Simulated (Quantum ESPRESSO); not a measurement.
# Phonon transport in SiC (F-43m) with pw.x and phono3py

Wanted: κ(T) of SiC with its sensitivity to mesh, solver and scattering.

Experimental results on record:
- thermal conductivity 360 W/m/K near room temperature (given in “Combining the AFLOW GIBBS and Elastic Libraries to efficiently and robustly screen thermo-mechanical properties of solids”, 2017, arXiv:1611.05714)

Calculated with Quantum ESPRESSO 7.5; DFT PBE, scalar-relativistic, plane waves, GBRV ultrasoft pseudopotentials.

**Measured values to reproduce.**

For SiC, 3C (beta, cubic zinc blende) (literature average; scatter up to 0.2), “Infrared properties of SiC particles” (1999, arxiv:astro-ph/9903031) quotes earlier work: ε∞ (high-frequency dielectric constant) 6.49 [average of published experimental values; polytype label garbled in the row, 3C inferred …].

“Non-Destructive Mechanical Characterization of Sic Fibers by Raman Spectroscopy” (2007, arxiv:cond-mat/0701342) reports for SiC, beta-SiC (3C, zinc blende), by micro-Raman backscattering, 514.5 nm (near-stoichiometric polycrystalline SiC fibers (Hi-S, SA, Sylramic; C/Si below 1.1), cross sections, 300 K): Raman mode (TO at Gamma (degenerate TO1/TO2), approximate peak position) about 796 cm⁻¹ [polymer-derived SiC fibers with excess carbon and stacking disorder; satellite line near …].

“Optical properties of silicon carbide for astrophysical applications I. New laboratory infrared reflectance spectra and optical constants” (2008, arxiv:0803.1210) reports for SiC, 3C (zinc blende), by FTIR reflectance, classical dispersion analysis (high-purity CVD 3C-SiC wafer, 292 K): infrared mode (TO at Gamma) about 797.5 cm⁻¹ [TO position from reflectance band and dispersion fit; imperfect surface polish].

## Step 1: The starting structure

The structure is cubic, space group F-43m (No. 216). Conventional cell: a = 4.358 Å, b = 4.358 Å, c = 4.358 Å, α = 90.00°, β = 90.00°, γ = 90.00°. Si has 4 C at 1.89 Å nearest. C has 4 Si at 1.89 Å nearest. Farther neighbours are not listed.

Structure file:

```cif
data_structure
_symmetry_space_group_name_H-M 'F-43m'
_symmetry_Int_Tables_number 216
_cell_length_a 4.3580
_cell_length_b 4.3580
_cell_length_c 4.3580
_cell_angle_alpha 90.000
_cell_angle_beta 90.000
_cell_angle_gamma 90.000
_cell_volume 82.77
loop_
_atom_site_label
_atom_site_type_symbol
_atom_site_symmetry_multiplicity
_atom_site_Wyckoff_symbol
_atom_site_fract_x
_atom_site_fract_y
_atom_site_fract_z
_atom_site_occupancy
Si1 Si 4 a 0.00000 0.00000 0.00000 1
C1 C 4 d 0.25000 0.25000 0.75000 1
```

## Step 2: Probe on a coarse mesh

Before spending time, one coarse run tells the gap and the pressure of the starting cell.

probe.in

```
 &control
    calculation='scf',
    prefix='x',
    outdir='./tmp',
    pseudo_dir='./pseudo',
    tprnfor=.true.,
    tstress=.true.,
    verbosity='high',
 /
 &system
    ibrav=0,
    nat=2,
    ntyp=2,
    ecutwfc=45.0,
    ecutrho=270.0,
    occupations='smearing',
    smearing='gaussian',
    degauss=0.01,
 /
 &electrons
    conv_thr=1.0d-07,
    mixing_beta=0.7,
    electron_maxstep=100,
 /
ATOMIC_SPECIES
 Si     28.0850  Si.upf
 C      12.0110  C.upf
CELL_PARAMETERS angstrom
     0.000000000    2.179000000    2.179000000
     2.179000000    0.000000000    2.179000000
     2.179000000    2.179000000    0.000000000
ATOMIC_POSITIONS crystal
 Si     0.000000000   0.000000000   0.000000000
 C      0.250000000   0.250000000   0.250000000
K_POINTS automatic
 8 8 8 0 0 0
```

The run is started by

```sh
OMP_NUM_THREADS=1 mpirun -n 8 pw.x -nk 8 -in probe.in > probe.out
```

What it wrote:

```text
Program PWSCF v.7.5

     This program is part of the open-source Quantum ESPRESSO suite
     for quantum simulation of materials; please cite
         "P. Giannozzi et al., J. Phys.:Condens. Matter 21 395502 (2009);
         "P. Giannozzi et al., J. Phys.:Condens. Matter 29 465901 (2017);
         "P. Giannozzi et al., J. Chem. Phys. 152 154105 (2020);
     in publications or presentations arising from this work. More details at

     Message from routine setup:
     using ibrav=0 with symmetry is DISCOURAGED, use correct ibrav instead

     G-vector sticks info
     --------------------
     sticks:   dense  smooth     PW     G-vecs:    dense   smooth      PW
     Sum         637     421    139                10417     5769    1067

     Using Slab Decomposition

     bravais-lattice index     =            0
     lattice parameter (alat)  =       5.8233  a.u.
     unit-cell volume          =     139.6363 (a.u.)^3
     number of atoms/cell      =            2
     number of atomic types    =            2
     number of electrons       =         8.00
     number of Kohn-Sham states=            8
     kinetic-energy cutoff     =      45.0000  Ry
     charge density cutoff     =     270.0000  Ry
     scf convergence threshold =      1.0E-07
     mixing beta               =       0.7000
     number of iterations used =            8  plain     mixing
     Exchange-correlation= SLA  PW   PBE  PBE
                           (   1   4   3   4   0   0   0)

     celldm(1)=   5.823326  celldm(2)=   0.000000  celldm(3)=   0.000000
     celldm(4)=   0.000000  celldm(5)=   0.000000  celldm(6)=   0.000000

     crystal axes: (cart. coord. in units of alat)
               a(1) = (   0.000000   0.707107   0.707107 )
               a(2) = (   0.707107   0.000000   0.707107 )
               a(3) = (   0.707107   0.707107   0.000000 )

     reciprocal axes: (cart. coord. in units 2 pi/alat)
               b(1) = ( -0.707107  0.707107  0.707107 )
               b(2) = (  0.707107 -0.707107  0.707107 )
               b(3) = (  0.707107  0.707107 -0.707107 )

     PseudoPot. # 1 for Si read from file:
     ./pseudo/Si.upf
     Pseudo is Ultrasoft + core correction, Zval =  4.0
     Using radial grid of  899 points,  6 beta functions with:
                l(1) =   0
                l(2) =   0
                l(3) =   1
                l(4) =   1
                l(5) =   2
                l(6) =   2
     Q(r) pseudized with  8 coefficients,  rinner =    0.900   0.900   0.900
                                                       0.900   0.900

     PseudoPot. # 2 for C  read from file:
     ./pseudo/C.upf
     Pseudo is Ultrasoft + core correction, Zval =  4.0
     Using radial grid of  721 points,  4 beta functions with:
                l(1) =   0
                l(2) =   0
                l(3) =   1
                l(4) =   1
     Q(r) pseudized with  8 coefficients,  rinner =    1.100   1.100   1.100

     atomic species   valence    mass     pseudopotential
     Si                4.00    28.08500     Si( 1.00)
     C                 4.00    12.01100     C ( 1.00)

     24 Sym. Ops. (no inversion) found

                                    s                        frac. trans.

      isym =  1     identity

 cryst.   s( 1) = (     1          0          0      )
                  (     0          1          0      )
                  (     0          0          1      )

 cart.    s( 1) = (  1.0000000 -0.0000000  0.0000000 )
                  ( -0.0000000  1.0000000  0.0000000 )
                  ( -0.0000000  0.0000000  1.0000000 )

      isym =  2     180 deg rotation - cart. axis [0,0,1]

 cryst.   s( 2) = (     0          1         -1      )
                  (     1          0         -1      )
                  (     0          0         -1      )

 cart.    s( 2) = ( -1.0000000  0.0000000  0.0000000 )
                  (  0.0000000 -1.0000000  0.0000000 )
                  (  0.0000000 -0.0000000  1.0000000 )

      isym =  3     180 deg rotation - cart. axis [0,1,0]

 cryst.   s( 3) = (     0         -1          1      )
                  (     0         -1          0      )
                  (     1         -1          0      )

 cart.    s( 3) = ( -1.0000000 -0.0000000 -0.0000000 )
                  (  0.0000000  1.0000000 -0.0000000 )
                  (  0.0000000  0.0000000 -1.0000000 )

      isym =  4     180 deg rotation - cart. axis [1,0,0]

 cryst.   s( 4) = (    -1          0          0      )
                  (    -1          0          1      )
                  (    -1          1          0      )

 cart.    s( 4) = (  1.0000000  0.0000000 -0.0000000 )
                  ( -0.0000000 -1.0000000 -0.0000000 )
                  ( -0.0000000 -0.0000000 -1.0000000 )

      isym =  5     120 deg rotation - cart. axis [-1,-1,-1]

 cryst.   s( 5) = (     0          0          1      )
[...]
cart.    s( 5) = (  0.0000000  1.0000000 -0.0000000 )
[...]
isym =  6     120 deg rotation - cart. axis [-1,1,1]

 cryst.   s( 6) = (     1         -1          0      )
[...]
cart.    s( 6) = ( -0.0000000 -1.0000000 -0.0000000 )
[...]
isym =  7     120 deg rotation - cart. axis [1,1,-1]

 cryst.   s( 7) = (    -1          1          0      )
[...]
cart.    s( 7) = ( -0.0000000  1.0000000  0.0000000 )
[...]
isym =  8     120 deg rotation - cart. axis [1,-1,1]

 cryst.   s( 8) = (     0          0         -1      )
[...]
cart.    s( 8) = (  0.0000000 -1.0000000  0.0000000 )
[...]
isym =  9     120 deg rotation - cart. axis [1,1,1]

 cryst.   s( 9) = (     0          1          0      )
[...]
cart.    s( 9) = ( -0.0000000  0.0000000  1.0000000 )
[...]
isym = 10     120 deg rotation - cart. axis [-1,1,-1]

 cryst.   s(10) = (    -1          0          1      )
[...]
cart.    s(10) = (  0.0000000 -0.0000000  1.0000000 )
[...]
isym = 11     120 deg rotation - cart. axis [1,-1,-1]

 cryst.   s(11) = (     1          0         -1      )
[...]
cart.    s(11) = (  0.0000000  0.0000000 -1.0000000 )
[...]
isym = 12     120 deg rotation - cart. axis [-1,-1,1]

 cryst.   s(12) = (     0         -1          0      )
[...]
cart.    s(12) = ( -0.0000000 -0.0000000 -1.0000000 )
[...]
isym = 13     inv. 180 deg rotation - cart. axis [1,1,0]

[...]
k = 0.3536 0.1768-0.1768 (   703 PWs)   bands (ev):

    -3.6170   3.4508   7.8708   7.9228  14.8609  17.0580  18.2622  18.9091

     occupation numbers
     1.0000   1.0000   1.0000   1.0000   0.0000   0.0000   0.0000   0.0000

          k =-0.2652-0.4419 0.4419 (   712 PWs)   bands (ev):

[...]
occupation numbers
[...]
k =-0.1768-0.3536 0.3536 (   714 PWs)   bands (ev):

[...]
occupation numbers
[...]
k =-0.0884-0.2652 0.2652 (   720 PWs)   bands (ev):

[...]
occupation numbers
[...]
k = 0.0000-0.1768 0.1768 (   706 PWs)   bands (ev):

[...]
occupation numbers
[...]
k = 0.3536 0.0000 0.0000 (   713 PWs)   bands (ev):

[...]
occupation numbers
[...]
k = 0.4419 0.0884-0.0884 (   710 PWs)   bands (ev):

[...]
occupation numbers
[...]
k =-0.1768-0.5303 0.5303 (   711 PWs)   bands (ev):

[...]
occupation numbers
[...]
k =-0.0884-0.4419 0.4419 (   710 PWs)   bands (ev):

[...]
occupation numbers
[...]
k = 0.0000-0.3536 0.3536 (   708 PWs)   bands (ev):

[...]
k = 0.5303-0.0000 0.0000 (   709 PWs)   bands (ev):

[...]
k =-0.0884-0.6187 0.6187 (   714 PWs)   bands (ev):

[...]
k = 0.0000-0.5303 0.5303 (   718 PWs)   bands (ev):

[...]
k =-0.7071 0.0000 0.0000 (   724 PWs)   bands (ev):

[...]
k = 0.3536 0.1768 0.0000 (   708 PWs)   bands (ev):

[...]
occupation numbers
[...]
k =-0.2652-0.4419 0.6187 (   712 PWs)   bands (ev):

[...]
occupation numbers
[...]
k =-0.1768-0.3536 0.5303 (   714 PWs)   bands (ev):

[...]
occupation numbers
[...]
k =-0.1768-0.5303 0.7071 (   712 PWs)   bands (ev):

[...]
occupation numbers
[...]
k =-0.0884-0.4419 0.6187 (   713 PWs)   bands (ev):

    -1.1266   2.3278   4.4662   6.0639  13.8011  17.5504  19.2918  21.6495

     occupation numbers
     1.0000   1.0000   1.0000   1.0000   0.0000   0.0000   0.0000   0.0000

          k = 0.0000-0.3536 0.5303 (   712 PWs)   bands (ev):

    -1.4817   2.6296   4.2006   6.6293  14.4949  17.8339  19.2454  20.9392

     occupation numbers
     1.0000   1.0000   1.0000   1.0000   0.0000   0.0000   0.0000   0.0000

          k =-0.7071 0.1768-0.0000 (   714 PWs)   bands (ev):

    -0.8056   1.9705   5.3910   5.4149  12.5234  15.4695  21.4102  22.7673

     occupation numbers
     1.0000   1.0000   1.0000   1.0000   0.0000   0.0000   0.0000   0.0000

          k =-0.7071 0.3536 0.0000 (   724 PWs)   bands (ev):

    -0.6842   2.4370   4.4714   4.7725  14.6705  18.9105  18.9117  19.2327

     occupation numbers
     1.0000   1.0000   1.0000   1.0000   0.0000   0.0000   0.0000   0.0000

     the Fermi energy is    10.2789 ev

!    total energy              =     -21.11717186 Ry
     estimated scf accuracy    <       0.00000008 Ry
     smearing contrib. (-TS)   =      -0.00000000 Ry
     internal energy E=F+TS    =     -21.11717186 Ry

     The total energy is F=E-TS. E is the sum of the following terms:
     one-electron contribution =       5.59975799 Ry
     hartree contribution      =       2.33514823 Ry
     xc contribution           =      -8.12085631 Ry
     ewald contribution        =     -20.93122177 Ry

     convergence has been achieved in   6 iterations

     Forces acting on atoms (cartesian axes, Ry/au):

     atom    1 type  1   force =    -0.00000000   -0.00000000   -0.00000000
     atom    2 type  2   force =     0.00000000    0.00000000    0.00000000
     The non-local contrib.  to forces
     atom    1 type  1   force =    -0.00000000   -0.00000000    0.00000000
     atom    2 type  2   force =     0.00000000    0.00000000    0.00000000
     The ionic contribution  to forces
     atom    1 type  1   force =    -0.00000000   -0.00000000   -0.00000000
     atom    2 type  2   force =     0.00000000    0.00000000    0.00000000
     The local contribution  to forces
     atom    1 type  1   force =     0.00000000   -0.00000000    0.00000000
     atom    2 type  2   force =     0.00000000    0.00000000    0.00000000
     The core correction contribution to forces
     atom    1 type  1   force =    -0.00000000    0.00000000   -0.00000000
     atom    2 type  2   force =    -0.00000000   -0.00000000    0.00000000
     The Hubbard contrib.    to forces
     atom    1 type  1   force =     0.00000000    0.00000000    0.00000000
     atom    2 type  2   force =     0.00000000    0.00000000    0.00000000
     The SCF correction term to forces
     atom    1 type  1   force =    -0.00000000    0.00000000    0.00000000
     atom    2 type  2   force =    -0.00000000   -0.00000000   -0.00000000

     Total force =     0.000000     Total SCF correction =     0.000000

     Computing stress (Cartesian axis) and pressure

          total   stress  (Ry/bohr**3)                   (kbar)     P=       30.41
   0.00020674  -0.00000000   0.00000000           30.41       -0.00        0.00
  -0.00000000   0.00020674  -0.00000000           -0.00       30.41       -0.00
  -0.00000000  -0.00000000   0.00020674           -0.00       -0.00       30.41

     kinetic stress (kbar)   6966.30      0.00     -0.00
                                0.00   6966.30     -0.00
                               -0.00      0.00   6966.30

     local   stress (kbar)   -979.13      0.00      0.00
                                0.00   -979.13      0.00
                                0.00      0.00   -979.13

     nonloc. stress (kbar)   2769.67     -0.00     -0.00
                               -0.00   2769.67     -0.00
                               -0.00     -0.00   2769.67

     hartree stress (kbar)    820.02      0.00     -0.00
                                0.00    820.02     -0.00
                               -0.00     -0.00    820.02

     exc-cor stress (kbar)   -123.39      0.00     -0.00
                                0.00   -123.39     -0.00
                               -0.00     -0.00   -123.39

     corecor stress (kbar)  -2072.80      0.00      0.00
                                0.00  -2072.80      0.00
                                0.00      0.00  -2072.80

     ewald   stress (kbar)  -7350.26      0.00      0.00
                                0.00  -7350.26      0.00
                                0.00      0.00  -7350.26

     hubbard stress (kbar)      0.00      0.00      0.00
                                0.00      0.00      0.00
                                0.00      0.00      0.00

     DFT-D   stress (kbar)      0.00      0.00      0.00
[...]
XDM     stress (kbar)      0.00      0.00      0.00
[...]
dft-nl  stress (kbar)      0.00      0.00      0.00
                                0.00      0.00      0.00
                                0.00      0.00      0.00

     TS-vdW  stress (kbar)      0.00      0.00      0.00
                                0.00      0.00      0.00
                                0.00      0.00      0.00

     MDB     stress (kbar)      0.00      0.00      0.00
                                0.00      0.00      0.00
                                0.00      0.00      0.00

     3D-RISM stress (kbar)      0.00      0.00      0.00
                                0.00      0.00      0.00
                                0.00      0.00      0.00

     Writing all to output data dir ./tmp/x.save/ :
     XML data file, charge density, pseudopotentials, collected wavefunctions

   JOB DONE.
```

The job ended after 1.2 s (8 MPI ranks of Arm Neoverse V2, shared host; 8.8 s of CPU time).

This step gave:

| Property | Result |
| --- | --- |
| volume per atom | 10.35 Å³ |
| pressure | 3.041 GPa |
| gap on the k-mesh | 1.369 eV |

The start is under 3.0 GPa at this level and looks like an insulator or semiconductor on this mesh.

(Part 1 of 5 ends here.)

[Logs are printed without paths, hosts, clocks, repeated set-up lines and the standing remarks that a program may print on its own settings, such as how far it seeks lower states.]

[Hosts, paths, dates, database ids (printed as entryN), source tags and the programs' standing remarks are cut or masked in the printed files.]

[A step with changed settings may run another functional than the one named; its input shows which.]

[Of the runs on displaced cells, only some may be shown.]
